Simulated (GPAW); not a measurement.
**Dielectric function and optical constants of SnO (Romarchite)**

Aim: the dielectric function of SnO (Romarchite), and the optical constants that follow from it.

Calculated with GPAW 26.7.0; DFT, PBE, plane-wave PAW (GPAW data sets), scalar-relativistic, RPA, optical limit.

## (1) Set-up

The structure is tetragonal, space group P4/nmm (No. 129). Conventional cell: a = 3.799 Å, b = 3.799 Å, c = 4.841 Å, α = 90.00°, β = 90.00°, γ = 90.00°. Sn has 4 O at 2.22 Å nearest. Nearest to O lie 4 Sn at 2.22 Å. Farther neighbours and most contacts between anions are not listed.

## (2) Ground state

The self-consistent density comes first; it also tells whether there is a gap, which decides the occupations and the need for a Drude term.

This step: DFT, PBE, plane-wave PAW (GPAW data sets), scalar-relativistic, ground state (GPAW 26.7.0).

The input, gs.py:

```python
from ase import Atoms
from ase.dft.bandgap import bandgap
from gpaw import GPAW, PW, FermiDirac

atoms = Atoms(['Sn', 'Sn', 'O', 'O'],
              cell=[[3.798600000000, 0.000000000000, 0.000000000000],
                    [0.000000000000, 3.798600000000, 0.000000000000],
                    [0.000000000000, 0.000000000000, 4.840800000000]],
              scaled_positions=[[0.000000000000, 0.500000000000, 0.763100000000],
                                [0.500000000000, 0.000000000000, 0.236900000000],
                                [0.500000000000, 0.500000000000, 0.000000000000],
                                [0.000000000000, 0.000000000000, 0.000000000000]],
              pbc=[True, True, True])
atoms.calc = GPAW(mode=PW(500), xc='PBE', kpts={'size': (6, 6, 5), 'gamma': True},
                  occupations=FermiDirac(0.05), maxiter=150, txt='gs.txt')
print('energy (eV)', atoms.get_potential_energy())
print('Fermi level (eV)', atoms.calc.get_fermi_level())
print('valence electrons', atoms.calc.get_number_of_electrons())
print('gap (eV)', bandgap(atoms.calc, output=None)[0])
print('direct gap (eV)', bandgap(atoms.calc, direct=True, output=None)[0])
atoms.calc.write('gs.gpw')
```

Launch:

```console
OMP_NUM_THREADS=1 python gs.py
```

Numbers of over 12 decimals in the logs are rounded to 6 here.

What it wrote:

```text
__  _  _
 | _ |_)|_||  |
 |__||  | ||/\| - 26.7.0

Versions:
  Python: 3.12.14
  ASE:    3.29.0
  Numpy:  2.5.5
  Scipy:  1.18.1
  Libxc:  7.0.0

Input parameters:
  mode=PW(ecut=500.0),
  kpts=MonkhorstPack(size=(6, 6, 5), gamma=True),
  maxiter=150,
  occupations=Occupations(name='fermi-dirac', width=0.05, fixmagmom=False),
  xc=XC(name='PBE')

Diagonalizing LCAO Hamiltonian
Converting LCAO to pw mode
   .--------.
  /|        |
 *Sn        |
 | |        |
 | |        |
 | |        |
 | .--------.
 |/  Sn    /
 O--------*

Atoms  # Å, Bohr magnetons
|   | symbol |        x |        y |        z |    initial magnetic moments |
| 0 |     Sn | 0.000000 | 1.899300 | 3.694014 | ( 0.0000,  0.0000,  0.0000) |
| 1 |     Sn | 1.899300 | 0.000000 | 1.146786 | ( 0.0000,  0.0000,  0.0000) |
| 2 |      O | 1.899300 | 1.899300 | 0.000000 | ( 0.0000,  0.0000,  0.0000) |
| 3 |      O | 0.000000 | 0.000000 | 0.000000 | ( 0.0000,  0.0000,  0.0000) |

Unit cell  # Å
| periodic |        x |        y |        z |  lengths |    angles |
|      yes | 3.798600 | 0.000000 | 0.000000 | 3.798600 | 90.000000 |
|      yes | 0.000000 | 3.798600 | 0.000000 | 3.798600 | 90.000000 |
|      yes | 0.000000 | 0.000000 | 4.840800 | 4.840800 | 90.000000 |

Number of symmetries: 8
Symmetry operations  # r_c * U_cc + t_c -> r_c
|   | kind |            matrix            |
| 0 |  E   |  1, 0, 0,  0, 1, 0,  0, 0, 1 |
| 1 |  σ   |  1, 0, 0,  0,-1, 0,  0, 0, 1 |
| 2 |  C2  |  0, 1, 0,  1, 0, 0,  0, 0,-1 |
| 3 |  S4  |  0, 1, 0, -1, 0, 0,  0, 0,-1 |
| 4 |  S4  |  0,-1, 0,  1, 0, 0,  0, 0,-1 |
| 5 |  C2  |  0,-1, 0, -1, 0, 0,  0, 0,-1 |
| 6 |  σ   | -1, 0, 0,  0, 1, 0,  0, 0, 1 |
| 7 |  C2  | -1, 0, 0,  0,-1, 0,  0, 0, 1 |

BZ-sampling:
  Number of BZ points: 180
  Number of IBZ points: 30

  Monkhorst-Pack size: [6, 6, 5]
  Monkhorst-Pack shift: [0.083333, 0.083333, 0.0]

K-points  # in reciprocal-cell coordinates
|     |                                coordinates |     weight |
|   0 | (  0.00000000,   0.00000000,   0.00000000) | 0.00555556 |
|   1 | (  0.00000000,   0.00000000,   0.20000000) | 0.01111111 |
|   2 | (  0.00000000,   0.00000000,   0.40000000) | 0.01111111 |
|   3 | (  0.16666667,   0.00000000,   0.00000000) | 0.02222222 |
|   4 | (  0.16666667,   0.00000000,   0.20000000) | 0.04444444 |
|   5 | (  0.16666667,   0.00000000,   0.40000000) | 0.04444444 |
|   6 | (  0.16666667,   0.16666667,   0.00000000) | 0.02222222 |
|   7 | (  0.16666667,   0.16666667,   0.20000000) | 0.04444444 |
|   8 | (  0.16666667,   0.16666667,   0.40000000) | 0.04444444 |
|   9 | (  0.33333333,   0.00000000,   0.00000000) | 0.02222222 |
| ... |                                            |            |
|  29 | (  0.50000000,   0.50000000,   0.40000000) | 0.01111111 |

Plane wave coefficients: 1792
Cutoff: 500.0 eV

Spin-components: 1 (collinear spins)
Bands:           26
Projectors:      22
Spin-degeneracy: 2
Datatype:        complex128

Parallelization:
  kpt:    1
  domain: 1
  band:   1

Density:
  Valence electrons: 40.0
  Components: 1
  Grid points: [20 20 25]
  Charge: 0.0  # |e|

Potential:
  Grid points: [20 20 25]

species:
  Sn:
    name:    Tin
    id:
    Z:       50.0
    valence: 14
    core:    36
    charge:  0.0  # [|e|]
    compensation charges:
      type: gauss
      rc: 0.38  # [Å]
      lmax: 2
    cutoffs:
      filter: 2.23  # [Å]
      core: 2.35  # [Å]
    projectors
    | kind |    occ | energy [eV] | rcut [Å] |
    |   5s |  2.000 |     -10.538 |    1.201 |
    |   5p |  2.000 |      -3.696 |    1.270 |
    |   4d | 10.000 |     -25.845 |    1.185 |
    |    s |        |      16.674 |    1.201 |
    |    p |        |      23.515 |    1.270 |
    |    d |        |       1.367 |    1.185 |

    Using partial waves for Sn as LCAO basis

  O:
    name:    Oxygen
    id:
    Z:       8.0
    valence: 6
    core:    2
    charge:  0.0  # [|e|]
    compensation charges:
      type: gauss
      rc: 0.21  # [Å]
      lmax: 2
    cutoffs:
      filter: 1.17  # [Å]
      core: 0.83  # [Å]
    projectors
    | kind |    occ | energy [eV] | rcut [Å] |
    |   2s |  2.000 |     -23.961 |    0.688 |
    |   2p |  4.000 |      -9.029 |    0.598 |
    |    s |        |       3.251 |    0.688 |
    |    p |        |      18.182 |    0.598 |
    |    d |        |       0.000 |    0.619 |

    Using partial waves for O as LCAO basis

Reference energy: -340103.091216  # eV

eigensolver:
  PPCG
  Converge bands: occupied
  niter=2

density mixing:
  MSR1-Mixer
  Pratt-step length: 0.05
  Maximum mixing coefficient: 0.75
  Old densities: 10
  SVD Regularization: 0.005
  Good broyden scale: 1.0
  Trust region scale: 1.0
  Backstep threshold: 4.0
  History deletion threshold: 6.0
  Fourier metric: weight=20.0, sigma=0.015

occupation numbers:
  Fermi-Dirac:
    width: 0.0500  # eV

poisson solver:
  ecut: 4000.0  # eV

xc functional:
  name: PBE with 2 nearest neighbor stencil

convergence criteria:
- Maximum [total energy] change in last 3 cyles: 0.0005 eV / valence electron
- Maximum integral of absolute [dens]ity change: 0.0001 electrons / valence electron
- Maximum integral of absolute [eigenst]ate change: 4e-08 eV^2 / valence electron
maximum number of iterations: 150

SCF iterations
|iter     |      energy | eigst |  dens |
|iter:   1||  -25.792377 | +0.09 |       |
|iter:   2||  -24.833521 | -1.32 | -1.02 |
|iter:   3||  -22.755588 | -0.67 | -1.07 |
|iter:   4||  -22.734397 | -2.63 | -1.55 |
|iter:   5||  -22.733626 | -2.85 | -1.79 |
|iter:   6||  -22.734259c| -4.15 | -2.61 |
|iter:   7||  -22.734359c| -5.48 | -3.20 |
|iter:   8||  -22.734367c| -6.42 | -3.74 |
|iter:   9||  -22.734368c| -8.07c| -4.75c|

Converged in 9 steps
SCF loop duration: 15.685 s (1.743 s/step)
Energy contributions relative to reference atoms: (reference = -340103.091216)

Energy contributions:
  Kinetic:          33.860148
  Coulomb:         -31.033637
  Zero:             -0.148109
  External:          0.000000
  Xc:              -25.411827
  Entropy:          -0.001884
  Spinorbit:         0.000000
  ----------------------------
  Free energy:     -22.735310
  Extrapolated:    -22.734368

dipole moment: (-23.469051, -23.469051, -27.274239)  # |e|*Ang

Fermi level: 6.948
Eigenvalues  # (at kpt = [0.000, 0.000, 0.000])
| band index |      eig [eV] | occ [0-2] |
|          0 |       -15.186 |     2.000 |
|        ... |               |           |
|         12 |        -0.836 |     2.000 |
|         13 |         0.198 |     2.000 |
|         14 |         0.495 |     2.000 |
|         15 |         0.495 |     2.000 |
|         16 |         3.315 |     2.000 |
|         17 |         3.635 |     2.000 |
|         18 |         3.635 |     2.000 |
|         19 |         6.919 |     1.280 |
|         20 |         8.972 |     0.000 |
|         21 |        11.212 |     0.000 |
|         22 |        11.595 |     0.000 |
|         23 |        11.595 |     0.000 |
|         24 |        12.607 |     0.000 |
|         25 |        12.607 |     0.000 |

Gap: 0.055 eV
Transition (v -> c):
  (s=0, k=0, n=19, [0.00, 0.00, 0.00]) -> (s=0, k=27, n=20, [0.50, 0.50, 0.00])
Direct/indirect transitions are different
Direct gap: 1.970 eV
Transition at: (s=0, k=27, n=19, [0.50, 0.50, 0.00])

--- standard output ---
energy (eV) -22.734368
Fermi level (eV) 6.948059
valence electrons 40.0
gap (eV) 0.054813
direct gap (eV) 1.969511
```

It took 18 s on 1 thread of Arm Neoverse V2, shared host; peak memory 0.17 GiB.

Numbers from this step:

| Quantity | Value |
| --- | --- |
| energy | -22.73 eV |
| Fermi energy | 6.948 eV |
| electrons | 40 |

The gap, 0.05 eV, is so small that the occupations stay smeared, and the carriers that the smearing makes get a Drude term.

## (3) Bands for the response

At the fixed density, many empty bands are solved on the mesh of the response, since the spectrum sums over them.

This step: DFT, PBE, plane-wave PAW (GPAW data sets), scalar-relativistic, bands at fixed density (GPAW 26.7.0).

The input, nscf.py:

```python
from ase.dft.bandgap import bandgap
from gpaw import GPAW, FermiDirac

calc = GPAW('gs.gpw').fixed_density(kpts={'size': (8, 8, 6), 'gamma': True}, nbands=77, convergence={'bands': 71},
                                    occupations=FermiDirac(0.05), txt='nscf.txt')
print('gap (eV)', bandgap(calc, output=None)[0])
print('direct gap (eV)', bandgap(calc, direct=True, output=None)[0])
print('top band over the Fermi level (eV)', min(calc.get_eigenvalues(kpt=k)[70] for k in range(len(calc.get_ibz_k_points()))) - calc.get_fermi_level())
calc.write('full.gpw', mode='all')
```

Launch:

```console
OMP_NUM_THREADS=1 python nscf.py
```

What it wrote:

```text
Diagonalizing LCAO Hamiltonian
Converting LCAO to pw mode
convergence criteria:
- Maximum integral of absolute [eigenst]ate change: 4e-08 eV^2 / valence electron
maximum number of iterations: 150

SCF iterations
|iter     |      energy | eigst |  dens |
|iter:   1||             | +3.64 |       |
|iter:   2||             | +2.44 |       |
|iter:   3||             | +1.48 |       |
|iter:   4||             | +0.64 |       |
|iter:   5||             | -0.00 |       |
|iter:   6||             | -0.56 |       |
|iter:   7||             | -1.08 |       |
|iter:   8||             | -1.54 |       |
|iter:   9||             | -2.03 |       |
|iter:  10||             | -2.48 |       |
|iter:  11||             | -2.95 |       |
|iter:  12||             | -3.45 |       |
|iter:  13||             | -3.96 |       |
|iter:  14||             | -4.45 |       |
|iter:  15||             | -4.95 |       |
|iter:  16||             | -5.47 |       |
|iter:  17||             | -5.96 |       |
|iter:  18||             | -6.45 |       |
|iter:  19||             | -6.89 |       |
|iter:  20||             | -7.24 |       |
|iter:  21||             | -7.61c|       |
SCF steps: 21
  __  _  _
 | _ |_)|_||  |
 |__||  | ||/\| - 26.7.0

Versions:
  Python: 3.12.14
  ASE:    3.29.0
  Numpy:  2.5.5
  Scipy:  1.18.1
  Libxc:  7.0.0

Input parameters:
  mode=PW(ecut=500.0),
  convergence={'bands': 71},
  gpts=array([20, 20, 25]),
  kpts=MonkhorstPack(size=(8, 8, 6), gamma=True),
  maxiter=150,
  nbands=77,
  occupations=Occupations(name='fermi-dirac', width=0.05, fixmagmom=False),
  parallel={},
  xc=XC(name='PBE')

--- standard output ---
gap (eV) 0.054813
direct gap (eV) 1.969511
top band over the Fermi level (eV) 38.199778
```

Run time: 3.5 min. Hardware: 1 thread; peak memory 0.31 GiB.

## (4) Dielectric function, RPA

Transitions between filled and empty bands, summed over the zone, give the optical response, so mesh, band count and broadening shape it.

The induced potential is part of this response.

This step: DFT, PBE, plane-wave PAW (GPAW data sets), scalar-relativistic, RPA, optical limit (GPAW 26.7.0).

The input, df.py:

```python
from gpaw.response.df import DielectricFunction

df = DielectricFunction('full.gpw', frequencies={'type': 'nonlinear', 'domega0': 0.03, 'omega2': 8},
                        ecut=50,
                        eta=0.15,
                        nbands=71,
                        rate=0.05,
                        txt='df.txt')
for direction in ['x', 'z']:
    df.get_dielectric_function(xc='RPA', direction=direction, filename=f'df_{direction}.csv')
```

Launch:

```console
OMP_NUM_THREADS=1 python df.py
```

What it wrote:

```text
Using integrator: PointIntegrator
NonLinearFrequencyDescriptor(from 0.000 to 64.819 eV, 497 points)
Nonperiodic BCs:  [False False False]
Using integrator: PointIntegrator
NonLinearFrequencyDescriptor(from 0.000 to 64.819 eV, 497 points)
Nonperiodic BCs:  [False False False]
Using integrator: PointIntegrator

Calculating chi0 body with:
    Ground state adapter containing:
    Number of spins: 1
    Number of kpoints: 384
    Number of irreducible kpoints: 60
    Number of completely occupied states: 19
    Number of partially occupied states: 22

    Linear response parametrization:
    q_c: [0.0, 0.0, 0.0]
    Number of frequency points: 497
    Planewave cutoff: 50.0
    Number of bands: 71
    Number of planewaves: 57
    Broadening (eta): 0.15

Integrating chi0 body.

Symmetries of q_c:
    Direct symmetries (Uq -> q): 8
    Indirect symmetries (TUq -> q): 8
In total 16 allowed symmetries.

60 groups of equivalent kpoints. 84.375% reduction.

Integral kind: spectral function

Calculating chi0 optical extensions with:
    Ground state adapter containing:
    Number of spins: 1
    Number of kpoints: 384
    Number of irreducible kpoints: 60
    Number of completely occupied states: 19
    Number of partially occupied states: 22

    Linear response parametrization:
    Number of frequency points: 497
    Planewave cutoff: 50.0
    Number of bands: 71
    Number of planewaves: 57
    Broadening (eta): 0.15
Integrating chi0 head and wings.

Symmetries of q_c:
    Direct symmetries (Uq -> q): 8
    Indirect symmetries (TUq -> q): 8
In total 16 allowed symmetries.

60 groups of equivalent kpoints. 84.375% reduction.

Integral kind: spectral function wings

Calculating drude chi0 with:
    Number of frequency points:497
    Plasma frequency decay rate: 0.05 eV

    Ground state adapter containing:
    Number of spins: 1
    Number of kpoints: 384
    Number of irreducible kpoints: 60
    Number of completely occupied states: 19
    Number of partially occupied states: 22

Symmetries of q_c:
    Direct symmetries (Uq -> q): 8
    Indirect symmetries (TUq -> q): 8
In total 16 allowed symmetries.

60 groups of equivalent kpoints. 84.375% reduction.

Integral kind: intraband
Plasma frequency:
[[0.31-0.j 0.  +0.j 0.  +0.j]
 [0.  +0.j 0.31-0.j 0.  +0.j]
 [0.  +0.j 0.  +0.j 0.27-0.j]]
```

It took 23 s on 1 thread; peak memory 0.3 GiB.

Sum at mesh points, not converged in k. Im ε against photon energy; read off at these points:

```csv
photon energy (eV),E ∥ x,E ∥ z
0.500,0.147,0.110
0.750,0.140,0.0983
1.000,0.185,0.126
1.250,0.265,0.174
1.500,0.410,0.258
1.750,0.772,0.450
2.000,1.78,1.09
2.250,2.79,1.38
2.500,3.75,2.77
2.750,7.11,3.73
3.000,11.1,4.97
3.139,12.5,4.00
3.250,11.3,3.80
3.500,7.91,5.44
3.750,5.94,7.16
4.000,7.53,8.12
4.250,8.84,8.97
4.500,9.19,11.7
4.750,8.05,13.2
5.000,7.77,9.66
5.250,5.94,7.20
5.500,5.98,6.11
5.750,5.20,6.60
6.000,4.06,4.34
6.250,3.20,4.03
6.500,3.57,4.76
6.750,3.42,5.21
7.000,3.31,5.67
7.250,3.14,4.51
7.500,3.29,3.29
7.750,3.24,2.12
8.000,3.28,2.02
8.250,3.48,2.11
8.500,3.47,2.05
8.750,3.13,1.79
9.000,2.94,1.89
9.250,2.76,1.89
9.500,2.38,1.68
9.750,2.28,1.62
10.000,2.36,1.47
10.250,2.46,1.63
10.500,2.31,1.59
10.750,2.22,1.34
11.000,2.25,1.33
11.250,2.06,1.52
11.500,1.82,1.63
11.750,1.45,1.37
12.000,1.20,0.990
12.250,1.10,1.02
12.500,1.24,1.00
12.750,1.09,1.01
13.000,0.820,0.883
13.250,0.854,0.678
13.500,0.811,0.610
13.750,0.853,0.588
```

Values under 1 per cm are given as 1; sum at mesh points, not converged in k. Absorption coefficient against photon energy:

```csv
photon energy (eV),E ∥ x (1/cm),E ∥ z (1/cm)
0.5,1356,1086
1.0,3284,2398
1.5,10309,7078
2.0,55263,37462
2.5,1.3e5,1.1e5
3.0,4.7e5,2.6e5
3.5,5.7e5,3.0e5
4.0,5.6e5,5.4e5
4.5,8.5e5,8.5e5
5.0,9.8e5,1.2e6
5.5,9.4e5,9.6e5
6.0,9.6e5,1.0e6
6.5,8.2e5,1.0e6
7.0,8.7e5,1.3e6
7.5,8.7e5,1.4e6
8.0,9.4e5,1.0e6
8.5,1.1e6,1.0e6
9.0,1.1e6,9.4e5
9.5,1.1e6,9.7e5
10.0,1.1e6,9.0e5
10.5,1.2e6,1.0e6
11.0,1.2e6,8.7e5
11.5,1.3e6,1.1e6
12.0,1.1e6,9.3e5
12.5,1.0e6,8.6e5
13.0,8.9e5,8.8e5
13.5,7.5e5,6.2e5
```

The loss function −Im 1/ε at q → 0 has structure finer than the step of the table below, so its rows give means over 0.5 eV, whole bins alone (the curve runs from 0.305 to 14.0 eV). Peaks (eV: height): E ∥ x 13.08: 1.27; E ∥ z 13.34: 1.49.

Sum at mesh points, not converged in k. Loss function −Im 1/ε at q → 0 against energy loss; means over each step:

```csv
energy loss (eV),E ∥ x,E ∥ z
1.0,0.00282,0.00257
1.5,0.00516,0.00456
2.0,0.0152,0.0125
2.5,0.0246,0.0264
3.0,0.0496,0.0489
3.5,0.103,0.0458
4.0,0.0905,0.0623
4.5,0.104,0.0674
5.0,0.134,0.0996
5.5,0.173,0.155
6.0,0.244,0.209
6.5,0.288,0.214
7.0,0.297,0.178
7.5,0.294,0.216
8.0,0.295,0.396
8.5,0.291,0.463
9.0,0.339,0.521
9.5,0.409,0.577
10.0,0.422,0.645
10.5,0.430,0.644
11.0,0.446,0.726
11.5,0.504,0.631
12.0,0.745,0.911
12.5,0.844,0.991
13.0,1.12,1.17
13.5,1.11,1.36
```

The reflectivity at normal incidence has structure finer than the step of the table below, so its rows give means over 0.5 eV, whole bins alone (the curve runs from 0.305 to 14.0 eV). Peaks (eV: height): E ∥ x 3.14: 40.2, 5.08: 38.0, 5.71: 36.5, 9.28: 25.6, 11.79: 30.1, 12.83: 22.8; E ∥ z 4.89: 46.3, 5.87: 40.9, 7.55: 48.4, 11.87: 24.9.

Sum at mesh points, not converged in k. Table of reflectivity at normal incidence by photon energy; means over each step:

```csv
photon energy (eV),E ∥ x (%),E ∥ z (%)
1.0,23.3,20.6
1.5,25.4,22.1
2.0,28.5,24.5
2.5,32.4,27.1
3.0,38.3,27.6
3.5,32.8,29.8
4.0,30.7,33.1
4.5,35.7,38.8
5.0,36.8,44.6
5.5,34.0,37.0
6.0,32.3,35.4
6.5,23.4,28.4
7.0,22.6,37.1
7.5,21.1,45.4
8.0,21.3,33.8
8.5,24.7,28.2
9.0,25.1,23.5
9.5,23.7,23.1
10.0,21.1,19.3
10.5,22.8,19.9
11.0,24.3,16.0
11.5,28.8,19.4
12.0,26.3,21.2
12.5,20.1,15.8
13.0,18.9,17.0
13.5,11.3,10.5
```

Sum at mesh points, not converged in k. The Im ε, E ∥ x by photon energy; read off at these points:

```csv
photon energy (eV),without local fields,with local fields
0.50,0.165,0.147
1.00,0.230,0.185
1.50,0.519,0.410
2.00,2.27,1.78
2.50,5.25,3.75
3.00,15.3,11.1
3.14,15.4,12.4
3.50,8.99,7.91
4.00,9.46,7.53
4.16,10.2,8.52
4.50,9.03,9.19
5.00,7.06,7.77
5.50,5.65,5.98
6.00,3.85,4.06
6.50,3.51,3.57
7.00,3.38,3.31
7.50,3.59,3.29
8.00,3.81,3.28
8.50,3.94,3.47
9.00,3.16,2.94
9.50,2.51,2.38
10.00,2.59,2.36
10.50,2.43,2.31
11.00,2.33,2.25
11.50,1.66,1.82
12.00,1.13,1.20
12.50,1.22,1.24
13.00,0.804,0.820
13.50,0.854,0.811
```

At chosen wavelengths:

```csv
wavelength (nm),n x,k x,R (%) x,1/α x,n z,k z,R (%) z,1/α z
1550,2.82,0.026,22.7,4.7 µm,2.62,0.019,20.1,6.3 µm
1064,2.90,0.040,23.8,2.1 µm,2.69,0.029,21.0,2.9 µm
633,3.26,0.250,28.4,201 nm,2.95,0.163,24.5,309 nm
532,3.34,0.399,29.7,106 nm,3.11,0.298,26.8,142 nm
450,3.66,0.979,35.4,37 nm,3.20,0.592,28.9,60 nm
405,3.52,1.719,39.8,19 nm,2.87,0.776,26.3,42 nm
193,1.41,1.215,22.6,13 nm,1.61,1.512,29.2,10 nm
```

In reflection the computed colour is grey: x = 0.298, y = 0.313, luminous reflectivity 28 %.

## (5) What came out

In words: At this level (PBE, RPA) SnO is a semimetal or has a tiny gap, with few carriers whose number hangs on mesh and smearing,. The mesh is too coarse to trust the carriers' weight, the reflectivity or the colour to better than tens of per cent. In reflection the computed colour is grey: x = 0.298, y = 0.313, luminous reflectivity 28 %. The carriers' damping of 0.05 eV is typed, not computed; it shapes the response at the lowest energies. Spin-orbit coupling is left out although heavy atoms are present. The gap is so small that the smearing puts carriers across it; at a true gap they would be absent, and excitons are missing too. In this version of GPAW the matrix elements of the optical limit are incomplete, which can lower ε − 1 by up to a tenth where first-row anions or d states rule, and shift it by more in d metals. GPAW's carrier term has the form −ωp²/(ω + i·rate)², which damps like twice the rate and fails at low energy, so the curves leave the lowest energies out. The sum runs over mesh points 0.22 Å⁻¹ apart with no interpolation, so peaks are partly noise of the mesh, and the Drude plasma energy, a sum over the Fermi surface, isn't converged.

[Machine, clock and banner lines and Python warnings are left out of the logs.]

[Logs are printed without paths, hosts, clocks, repeated set-up lines and the standing remarks that a program may print on its own settings, such as how far it seeks lower states.]

[Hosts, paths, dates, database ids (printed as entryN), source tags and the programs' standing remarks are cut or masked in the printed files.]
